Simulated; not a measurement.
**Magnetic state of YbClO from several starts**

A self-consistent run ends on one state, which hangs on the start. Several orders of YbClO are therefore started and their energies compared.

Method: PBEsol with U = 6 eV on Yb f; plane-wave spin-polarised DFT, collinear, default PAW files, self-consistent single point.

**What experiment says.**

“Crystalline electric field excitations and their nonlinear splitting under magnetic fields in YbOCl” (2024, arxiv:2410.18522) reports for YbOCl, layered trigonal R-3m, by vibrating sample magnetometry (flux-grown single crystal, saturated near 2 T, 1.8 K): moment (saturation moment per Yb, field in the ab plane) about 1.7 μB [field-induced saturation moment above the ordering temperature, reached near 2 T; not the …].

This is a report of a sequence of runs, with most program output left out.

In doubt: couplings from runs with rigid moments are approximate, which bears on exchange couplings and what follows from them.

## Step 1: The starting structure

It takes space group R-3m (No. 166, trigonal). The conventional cell has a = 3.886 Å, b = 3.886 Å, c = 27.726 Å, α = 90.00°, β = 90.00°, γ = 120.00°. Nearest to Yb lie 4 O at 2.28 to 2.34 Å and 3 Cl at 2.77 Å. Cl has 3 Yb at 2.77 Å nearest. Nearest to O lie 4 Yb at 2.28 to 2.34 Å. Farther neighbours and most contacts between anions are not listed.

## Step 2: Start 1: ferro ++

The first start has every moment pointing the same way.

The input, input.yaml:

```yaml
crystal:
  lattice:
    - [1.9427879621, 1.1216691529, 9.2418421376]
    - [-1.9427879621, 1.1216691529, 9.2418421376]
    - [0.0, -2.2433383058, 9.2418421376]
  atoms:
    - { symbol: Yb, position: [0.386677, 0.386677, 0.386677], spin: 1.0 }
    - { symbol: Yb, position: [0.613323, 0.613323, 0.613323], spin: 1.0 }
    - { symbol: Cl, position: [0.111755, 0.111755, 0.111755] }
    - { symbol: Cl, position: [0.888245, 0.888245, 0.888245] }
    - { symbol: O, position: [0.304309, 0.304309, 0.304309] }
    - { symbol: O, position: [0.695691, 0.695691, 0.695691] }
magnetization:
  spin_polarized: true
kpoints:
  mp_grid: { grid: [10, 10, 10] }
hamiltonian:
  xc: pbesol
  hubbard: { sites: [{ species: Yb, l: f, u_eff: 6.0 }] }
scf:
  occupations: { method: fermi_dirac, width: 0.05 }
checkpoint:
  write: ground.run
  compress: false
  write_wavefunctions: false
  write_every: 100000
```

The run is started by

```console
> dft run input.yaml --threads 8 --pin off --max-ram 15360MiB --backend cpu --events-out ev --progress --plain --runs-dir out
```

The job ended after 54 s (8 threads of Arm Neoverse V2, shared host; peak memory 1.4 GiB).

Site moment by atom:

```csv
atom,site moment (μB)
Yb1,0.950
Yb2,0.950
Cl3,0.009
Cl4,0.009
O5,0.028
O6,0.028
```

The run ends ferromagnetic, with moments up to 0.950 μB.

## Step 3: Order 2, typed as antiferro q=(0,0,1/2) +−+−

Wavevectors q are in fractions of the reciprocal vectors of the first cell as typed.

Opposed moments come next; the k mesh has the same density, so that energies compare.

The shells start from the occupation matrices of the lowest run so far, in the hope that the orders share one orbital state.

This order needs a doubled cell of 12 atoms.

The input, input.yaml:

```yaml
crystal:
  lattice:
    - [1.9427879621, 1.1216691529, 9.2418421376]
    - [-1.9427879621, 1.1216691529, 9.2418421376]
    - [0.0, -4.4866766116, 18.4836842752]
  atoms:
    - { symbol: Yb, position: [0.386677, 0.386677, 0.1933385], spin: 1.0 }
    - { symbol: Yb, position: [0.386677, 0.386677, 0.6933385], spin: -1.0 }
    - { symbol: Yb, position: [0.613323, 0.613323, 0.3066615], spin: 1.0 }
    - { symbol: Yb, position: [0.613323, 0.613323, 0.8066615], spin: -1.0 }
    - { symbol: Cl, position: [0.111755, 0.111755, 0.0558775] }
    - { symbol: Cl, position: [0.111755, 0.111755, 0.5558775] }
    - { symbol: Cl, position: [0.888245, 0.888245, 0.4441225] }
    - { symbol: Cl, position: [0.888245, 0.888245, 0.9441225] }
    - { symbol: O, position: [0.304309, 0.304309, 0.1521545] }
    - { symbol: O, position: [0.304309, 0.304309, 0.6521545] }
    - { symbol: O, position: [0.695691, 0.695691, 0.3478455] }
    - { symbol: O, position: [0.695691, 0.695691, 0.8478455] }
magnetization:
  spin_polarized: true
kpoints:
  mp_grid: { grid: [10, 10, 5] }
hamiltonian:
  xc: pbesol
  hubbard:
    occupation_matrices:
      a0_more:
        matrix:
          - [0.997, 0.0, 0.0, 0.0, 0.0, 0.0, -0.0004]
          - [0.0, 0.9976, 0.0, 0.0, 0.0, 0.0, 0.0]
          - [0.0, 0.0, 0.9976, 0.0, 0.0, 0.0, 0.0]
          - [0.0, 0.0, 0.0, 0.9977, 0.0, 0.0, 0.0]
          - [0.0, 0.0, 0.0, 0.0, 0.9977, 0.0, 0.0]
          - [0.0, 0.0, 0.0, 0.0, 0.0, 0.9978, 0.0]
          - [-0.0004, 0.0, 0.0, 0.0, 0.0, 0.0, 0.9972]
      a0_less:
        matrix:
          - [0.476, 0.0, 0.0, 0.0, 0.0, 0.0, -0.464]
          - [0.0, 0.998, 0.0, 0.0, 0.0, 0.0, 0.0]
          - [0.0, 0.0, 0.998, 0.0, 0.0, 0.0, 0.0]
          - [0.0, 0.0, 0.0, 0.998, 0.0, 0.0, 0.0]
          - [0.0, 0.0, 0.0, 0.0, 0.998, 0.0, 0.0]
          - [0.0, 0.0, 0.0, 0.0, 0.0, 0.998, 0.0]
          - [-0.464, 0.0, 0.0, 0.0, 0.0, 0.0, 0.5855]
      a1_more:
        matrix:
          - [0.997, 0.0, 0.0, 0.0, 0.0, 0.0, -0.0004]
          - [0.0, 0.9976, 0.0, 0.0, 0.0, 0.0, 0.0]
          - [0.0, 0.0, 0.9976, 0.0, 0.0, 0.0, 0.0]
          - [0.0, 0.0, 0.0, 0.9977, 0.0, 0.0, 0.0]
          - [0.0, 0.0, 0.0, 0.0, 0.9977, 0.0, 0.0]
          - [0.0, 0.0, 0.0, 0.0, 0.0, 0.9978, 0.0]
          - [-0.0004, 0.0, 0.0, 0.0, 0.0, 0.0, 0.9972]
      a1_less:
        matrix:
          - [0.476, 0.0, 0.0, 0.0, 0.0, 0.0, -0.464]
          - [0.0, 0.998, 0.0, 0.0, 0.0, 0.0, 0.0]
          - [0.0, 0.0, 0.998, 0.0, 0.0, 0.0, 0.0]
          - [0.0, 0.0, 0.0, 0.998, 0.0, 0.0, 0.0]
          - [0.0, 0.0, 0.0, 0.0, 0.998, 0.0, 0.0]
          - [0.0, 0.0, 0.0, 0.0, 0.0, 0.998, 0.0]
          - [-0.464, 0.0, 0.0, 0.0, 0.0, 0.0, 0.5855]
    sites:
      - { site: 0, l: f, u_eff: 6.0, starting_ns: [{ spin: up, occupation_matrix: a0_more }, { spin: down, occupation_matrix: a0_less }] }
      - { site: 1, l: f, u_eff: 6.0, starting_ns: [{ spin: up, occupation_matrix: a0_less }, { spin: down, occupation_matrix: a0_more }] }
      - { site: 2, l: f, u_eff: 6.0, starting_ns: [{ spin: up, occupation_matrix: a1_more }, { spin: down, occupation_matrix: a1_less }] }
      - { site: 3, l: f, u_eff: 6.0, starting_ns: [{ spin: up, occupation_matrix: a1_less }, { spin: down, occupation_matrix: a1_more }] }
scf:
  occupations: { method: fermi_dirac, width: 0.05 }
  lower_state_search: "off"
checkpoint:
  write: ground.run
  compress: false
  write_wavefunctions: false
  write_every: 100000
```

Run time: 51 s. Hardware: 8 threads; peak memory 5 GiB; 6.7 min of CPU time.

Site moment by atom:

```csv
atom,site moment (μB)
Yb1,0.950
Yb2,-0.950
Yb3,0.950
Yb4,-0.950
Cl5,0.002
Cl6,-0.002
Cl7,0.002
Cl8,-0.002
O9,0.014
O10,-0.014
O11,0.014
O12,-0.014
```

The run ends antiferromagnetic, with moments up to 0.950 μB, 0.106 meV an atom above the first run in free energy.

## Step 4: Run 3 (antiferro +−)

A self-consistent run from these starting moments shows which magnetic state they lead to.

To compare like with like, the orbital state of the lowest run so far is carried over.

The input, input.yaml:

```yaml
crystal:
  lattice:
    - [1.9427879621, 1.1216691529, 9.2418421376]
    - [-1.9427879621, 1.1216691529, 9.2418421376]
    - [0.0, -2.2433383058, 9.2418421376]
  atoms:
    - { symbol: Yb, position: [0.386677, 0.386677, 0.386677], spin: 1.0 }
    - { symbol: Yb, position: [0.613323, 0.613323, 0.613323], spin: -1.0 }
    - { symbol: Cl, position: [0.111755, 0.111755, 0.111755] }
    - { symbol: Cl, position: [0.888245, 0.888245, 0.888245] }
    - { symbol: O, position: [0.304309, 0.304309, 0.304309] }
    - { symbol: O, position: [0.695691, 0.695691, 0.695691] }
magnetization:
  spin_polarized: true
kpoints:
  mp_grid: { grid: [10, 10, 10] }
hamiltonian:
  xc: pbesol
  hubbard:
    occupation_matrices:
      a0_more:
        matrix:
          - [0.997, 0.0, 0.0, 0.0, 0.0, 0.0, -0.0004]
          - [0.0, 0.9976, 0.0, 0.0, 0.0, 0.0, 0.0]
          - [0.0, 0.0, 0.9976, 0.0, 0.0, 0.0, 0.0]
          - [0.0, 0.0, 0.0, 0.9977, 0.0, 0.0, 0.0]
          - [0.0, 0.0, 0.0, 0.0, 0.9977, 0.0, 0.0]
          - [0.0, 0.0, 0.0, 0.0, 0.0, 0.9978, 0.0]
          - [-0.0004, 0.0, 0.0, 0.0, 0.0, 0.0, 0.9972]
      a0_less:
        matrix:
          - [0.476, 0.0, 0.0, 0.0, 0.0, 0.0, -0.464]
          - [0.0, 0.998, 0.0, 0.0, 0.0, 0.0, 0.0]
          - [0.0, 0.0, 0.998, 0.0, 0.0, 0.0, 0.0]
          - [0.0, 0.0, 0.0, 0.998, 0.0, 0.0, 0.0]
          - [0.0, 0.0, 0.0, 0.0, 0.998, 0.0, 0.0]
          - [0.0, 0.0, 0.0, 0.0, 0.0, 0.998, 0.0]
          - [-0.464, 0.0, 0.0, 0.0, 0.0, 0.0, 0.5855]
      a1_more:
        matrix:
          - [0.997, 0.0, 0.0, 0.0, 0.0, 0.0, -0.0004]
          - [0.0, 0.9976, 0.0, 0.0, 0.0, 0.0, 0.0]
          - [0.0, 0.0, 0.9976, 0.0, 0.0, 0.0, 0.0]
          - [0.0, 0.0, 0.0, 0.9977, 0.0, 0.0, 0.0]
          - [0.0, 0.0, 0.0, 0.0, 0.9977, 0.0, 0.0]
          - [0.0, 0.0, 0.0, 0.0, 0.0, 0.9978, 0.0]
          - [-0.0004, 0.0, 0.0, 0.0, 0.0, 0.0, 0.9972]
      a1_less:
        matrix:
          - [0.476, 0.0, 0.0, 0.0, 0.0, 0.0, -0.464]
          - [0.0, 0.998, 0.0, 0.0, 0.0, 0.0, 0.0]
          - [0.0, 0.0, 0.998, 0.0, 0.0, 0.0, 0.0]
          - [0.0, 0.0, 0.0, 0.998, 0.0, 0.0, 0.0]
          - [0.0, 0.0, 0.0, 0.0, 0.998, 0.0, 0.0]
          - [0.0, 0.0, 0.0, 0.0, 0.0, 0.998, 0.0]
          - [-0.464, 0.0, 0.0, 0.0, 0.0, 0.0, 0.5855]
    sites:
      - { site: 0, l: f, u_eff: 6.0, starting_ns: [{ spin: up, occupation_matrix: a0_more }, { spin: down, occupation_matrix: a0_less }] }
      - { site: 1, l: f, u_eff: 6.0, starting_ns: [{ spin: up, occupation_matrix: a1_less }, { spin: down, occupation_matrix: a1_more }] }
scf:
  occupations: { method: fermi_dirac, width: 0.05 }
  lower_state_search: "off"
checkpoint:
  write: ground.run
  compress: false
  write_wavefunctions: false
  write_every: 100000
```

Wall time 26 s (8 threads); peak memory 1.3 GiB.

Site moment by atom:

```csv
atom,site moment (μB)
Yb1,0.951
Yb2,-0.951
Cl3,0.007
Cl4,-0.007
O5,-0.009
O6,0.009
```

The run ends antiferromagnetic, with moments up to 0.951 μB.

## Step 5: Start 4: antiferro q=(1/2,1/2,1/2) +−+−

The shells start from the occupation matrices of the lowest run so far, in the hope that the orders share one orbital state.

The cell is doubled to 12 atoms to hold this order.

Edit input.yaml of step 4 so:

```diff
@@ -2,12 +2,18 @@
   lattice:
-    - [1.9427879621, 1.1216691529, 9.2418421376]
-    - [-1.9427879621, 1.1216691529, 9.2418421376]
-    - [0.0, -2.2433383058, 9.2418421376]
+    - [3.8855759242, 2.2433383058, 18.4836842752]
+    - [0.0, 2.2433383058, 18.4836842752]
+    - [1.9427879621, -1.1216691529, 18.4836842752]
   atoms:
-    - { symbol: Yb, position: [0.386677, 0.386677, 0.386677], spin: 1.0 }
-    - { symbol: Yb, position: [0.613323, 0.613323, 0.613323], spin: -1.0 }
-    - { symbol: Cl, position: [0.111755, 0.111755, 0.111755] }
-    - { symbol: Cl, position: [0.888245, 0.888245, 0.888245] }
-    - { symbol: O, position: [0.304309, 0.304309, 0.304309] }
-    - { symbol: O, position: [0.695691, 0.695691, 0.695691] }
+    - { symbol: Yb, position: [0.8066615, 0.386677, 0.386677], spin: 1.0 }
+    - { symbol: Yb, position: [0.3066615, 0.386677, 0.386677], spin: -1.0 }
+    - { symbol: Yb, position: [0.6933385, 0.613323, 0.613323], spin: 1.0 }
+    - { symbol: Yb, position: [0.1933385, 0.613323, 0.613323], spin: -1.0 }
+    - { symbol: Cl, position: [0.9441225, 0.111755, 0.111755] }
+    - { symbol: Cl, position: [0.4441225, 0.111755, 0.111755] }
+    - { symbol: Cl, position: [0.5558775, 0.888245, 0.888245] }
+    - { symbol: Cl, position: [0.0558775, 0.888245, 0.888245] }
+    - { symbol: O, position: [0.8478455, 0.304309, 0.304309] }
+    - { symbol: O, position: [0.3478455, 0.304309, 0.304309] }
+    - { symbol: O, position: [0.6521545, 0.695691, 0.695691] }
+    - { symbol: O, position: [0.1521545, 0.695691, 0.695691] }
 magnetization:
@@ -15,3 +21,3 @@
 kpoints:
-  mp_grid: { grid: [10, 10, 10] }
+  mp_grid: { grid: [5, 10, 10] }
 hamiltonian:
@@ -58,3 +64,5 @@
       - { site: 0, l: f, u_eff: 6.0, starting_ns: [{ spin: up, occupation_matrix: a0_more }, { spin: down, occupation_matrix: a0_less }] }
-      - { site: 1, l: f, u_eff: 6.0, starting_ns: [{ spin: up, occupation_matrix: a1_less }, { spin: down, occupation_matrix: a1_more }] }
+      - { site: 1, l: f, u_eff: 6.0, starting_ns: [{ spin: up, occupation_matrix: a0_less }, { spin: down, occupation_matrix: a0_more }] }
+      - { site: 2, l: f, u_eff: 6.0, starting_ns: [{ spin: up, occupation_matrix: a1_more }, { spin: down, occupation_matrix: a1_less }] }
+      - { site: 3, l: f, u_eff: 6.0, starting_ns: [{ spin: up, occupation_matrix: a1_less }, { spin: down, occupation_matrix: a1_more }] }
 scf:
```

It took 23 s on 8 threads; peak memory 4 GiB.

The run ends antiferromagnetic, with moments up to 0.951 μB.

## Step 6: Run 5 (antiferro q=(0,1/2,1/2) +−+−)

To compare like with like, the orbital state of the lowest run so far is carried over.

The cell is doubled to 12 atoms to hold this order.

This run holds the same structure in another cell (a 19.020 → 9.510 Å, b 18.619 → 19.020 Å, β 11.8 → 20.6°, γ 11.8 → 23.6°).

input.yaml, the sections that differ from step 5:

```yaml
crystal:
  lattice:
    - [1.9427879621, 1.1216691529, 9.2418421376]
    - [-3.8855759242, 2.2433383058, 18.4836842752]
    - [-1.9427879621, -1.1216691529, 18.4836842752]
  atoms:
    - { symbol: Yb, position: [0.386677, 0.0, 0.386677], spin: 1.0 }
    - { symbol: Yb, position: [0.386677, 0.5, 0.386677], spin: -1.0 }
    - { symbol: Yb, position: [0.613323, 0.0, 0.613323], spin: 1.0 }
    - { symbol: Yb, position: [0.613323, 0.5, 0.613323], spin: -1.0 }
    - { symbol: Cl, position: [0.111755, 0.0, 0.111755] }
    - { symbol: Cl, position: [0.111755, 0.5, 0.111755] }
    - { symbol: Cl, position: [0.888245, 0.0, 0.888245] }
    - { symbol: Cl, position: [0.888245, 0.5, 0.888245] }
    - { symbol: O, position: [0.304309, 0.0, 0.304309] }
    - { symbol: O, position: [0.304309, 0.5, 0.304309] }
    - { symbol: O, position: [0.695691, 0.0, 0.695691] }
    - { symbol: O, position: [0.695691, 0.5, 0.695691] }
kpoints:
  mp_grid: { grid: [10, 5, 10] }
# magnetization, hamiltonian, scf, checkpoint: as in step 5
```

The job ended after 53 s (8 threads; peak memory 5.7 GiB).

The run ends antiferromagnetic, with moments up to 0.950 μB, 0.0958 meV an atom above the first run in free energy.

## Step 7: Start 6: antiferro q=(0,1/2,1/2) +−−+

The shells start from the occupation matrices of the lowest run so far, in the hope that the orders share one orbital state.

The cell is doubled to 12 atoms to hold this order.

Edit input.yaml of step 6 so:

```diff
@@ -8,4 +8,4 @@
     - { symbol: Yb, position: [0.386677, 0.5, 0.386677], spin: -1.0 }
-    - { symbol: Yb, position: [0.613323, 0.0, 0.613323], spin: 1.0 }
-    - { symbol: Yb, position: [0.613323, 0.5, 0.613323], spin: -1.0 }
+    - { symbol: Yb, position: [0.613323, 0.0, 0.613323], spin: -1.0 }
+    - { symbol: Yb, position: [0.613323, 0.5, 0.613323], spin: 1.0 }
     - { symbol: Cl, position: [0.111755, 0.0, 0.111755] }
@@ -65,4 +65,4 @@
       - { site: 1, l: f, u_eff: 6.0, starting_ns: [{ spin: up, occupation_matrix: a0_less }, { spin: down, occupation_matrix: a0_more }] }
-      - { site: 2, l: f, u_eff: 6.0, starting_ns: [{ spin: up, occupation_matrix: a1_more }, { spin: down, occupation_matrix: a1_less }] }
-      - { site: 3, l: f, u_eff: 6.0, starting_ns: [{ spin: up, occupation_matrix: a1_less }, { spin: down, occupation_matrix: a1_more }] }
+      - { site: 2, l: f, u_eff: 6.0, starting_ns: [{ spin: up, occupation_matrix: a1_less }, { spin: down, occupation_matrix: a1_more }] }
+      - { site: 3, l: f, u_eff: 6.0, starting_ns: [{ spin: up, occupation_matrix: a1_more }, { spin: down, occupation_matrix: a1_less }] }
 scf:
```

Run time: 58 s. Hardware: 8 threads; peak memory 5.7 GiB.

The run ends antiferromagnetic, with moments up to 0.950 μB, 0.0989 meV an atom above the first run in free energy.

## Step 8: The states side by side

Lowest of the starts tried; no proof of the ground state. Ranking, by row:

```csv
typed order,final state,order kept,energy over the lowest (meV an atom),energy (meV a magnetic atom),largest moment (μB),net moment (μB a cell),atoms
ferro ++,ferromagnetic,yes,0,0,0.95,2,6
"antiferro q=(1/2,1/2,1/2) +-+-",antiferromagnetic,yes,0.035,0.106,0.951,0,12
antiferro +-,antiferromagnetic,yes,0.039,0.118,0.951,0,6
"antiferro q=(0,1/2,1/2) +-+-",antiferromagnetic,yes,0.096,0.287,0.95,0,12
"antiferro q=(0,1/2,1/2) +--+",antiferromagnetic,yes,0.099,0.297,0.95,0,12
"antiferro q=(0,0,1/2) +-+-",antiferromagnetic,yes,0.106,0.319,0.95,0,12
```

## Step 9: Against a Heisenberg model

Couplings from a run on the lowest state (rigid moments), the nearest shells, then any above a tenth of the largest J:

```csv
pair,distance (Å),mean J (meV),range within the shell (meV)
Yb–Yb,3.71,-0.00826,0
Yb–Yb,3.89,0.0138,0
Yb–Yb,5.37,0.00351,0
Yb–Yb,6.28,-0.00249,0
Yb–Yb,6.63,1.8e-4,0
Yb–Yb,6.73,-7.7e-4,0
Yb–Yb,7.39,-7.7e-4,0
Yb–Yb,7.77,-2.3e-4,0
```

With E = −Σ J e·e over ordered pairs, summed pair by pair out to 11.60 Å, the orders cost (meV a magnetic atom):

```csv
typed order,self-consistent,from the couplings
ferro ++,0.0,0.0
"antiferro q=(1/2,1/2,1/2) +-+-",0.1,0.0
antiferro +-,0.1,-0.1
"antiferro q=(0,1/2,1/2) +-+-",0.3,0.1
"antiferro q=(0,1/2,1/2) +--+",0.3,0.1
"antiferro q=(0,0,1/2) +-+-",0.3,0.1
```

## Step 10: Outcome

```yaml
lowest_state_found: ferromagnetic (typed ferro ++)
largest_site_moment_in_that_state: 0.950 μB
net_moment_a_cell_in_that_state: 2 μB
next_state: antiferromagnetic, 0.106 meV a magnetic atom higher
```

What this shows: Of the runs that finished, the ferromagnetic state from the start «ferro ++» lies lowest, with moments up to 0.950 μB, 0.11 meV a magnetic atom below the next, an antiferromagnetic state. The two lowest states lie so close that the mesh, the functional or spin–orbit coupling could swap them. The moments on Yb change by no more than 1 % between the orders, so they keep their size. A coupling run on the lowest state with moments reads a negative rotation (-0.10 meV a cell at q = (0.00, 0.00, 0.00) of its cell, a point of a coarse mesh), so another order, collinear or not, may lie lower; for orders in the ranking the self-consistent energies outweigh this reading. The couplings rank the orders otherwise than the self-consistent runs; why was not tested.

Caveats: Only 6 distinct collinear end states were compared; further patterns, canted and longer-period orders are not in the ranking. Computed site moments are spin alone, and a bulk measurement is set against the net moment of the parallel state; measured ones hold the orbital part as well. The cell is a computed entry of a database, at its computed volume; whether it is the phase that this substance takes at low temperature was not checked, so the results belong to this structure alone. Compounds of Ce, Sm and Yb can be of mixed valence; a U then imposes a local moment that the real crystal need not have. Open f shells have many stationary orbital fillings and no spin–orbit coupling acts here, so the state need not be the lowest and spin-only moments miss the orbital part.

Computed beside measured:

```
                                     quantity  measured  PBEsol with U = 6 eV on Yb f
moment (net of the parallel state, a Yb) (μB)       1.7                1.00 (-41.2 %)
```

Measured values from arxiv:2410.18522 (2024).

How well it matches: The moment is off by -41.2 %. No cell relaxation is part of this session.

[Logs and program files are shortened in this print: banners, set-up blocks, solver, clock and traceback lines can be left out without a mark of their own.]

[Logs are printed without paths, hosts, clocks, repeated set-up lines and the standing remarks that a program may print on its own settings, such as how far it seeks lower states.]

[Hosts, paths, dates, database ids (printed as entryN), source tags and the programs' standing remarks are cut or masked in the printed files.]

[Where a cell is said to come from a database of computed structures, the database is the Materials Project.]
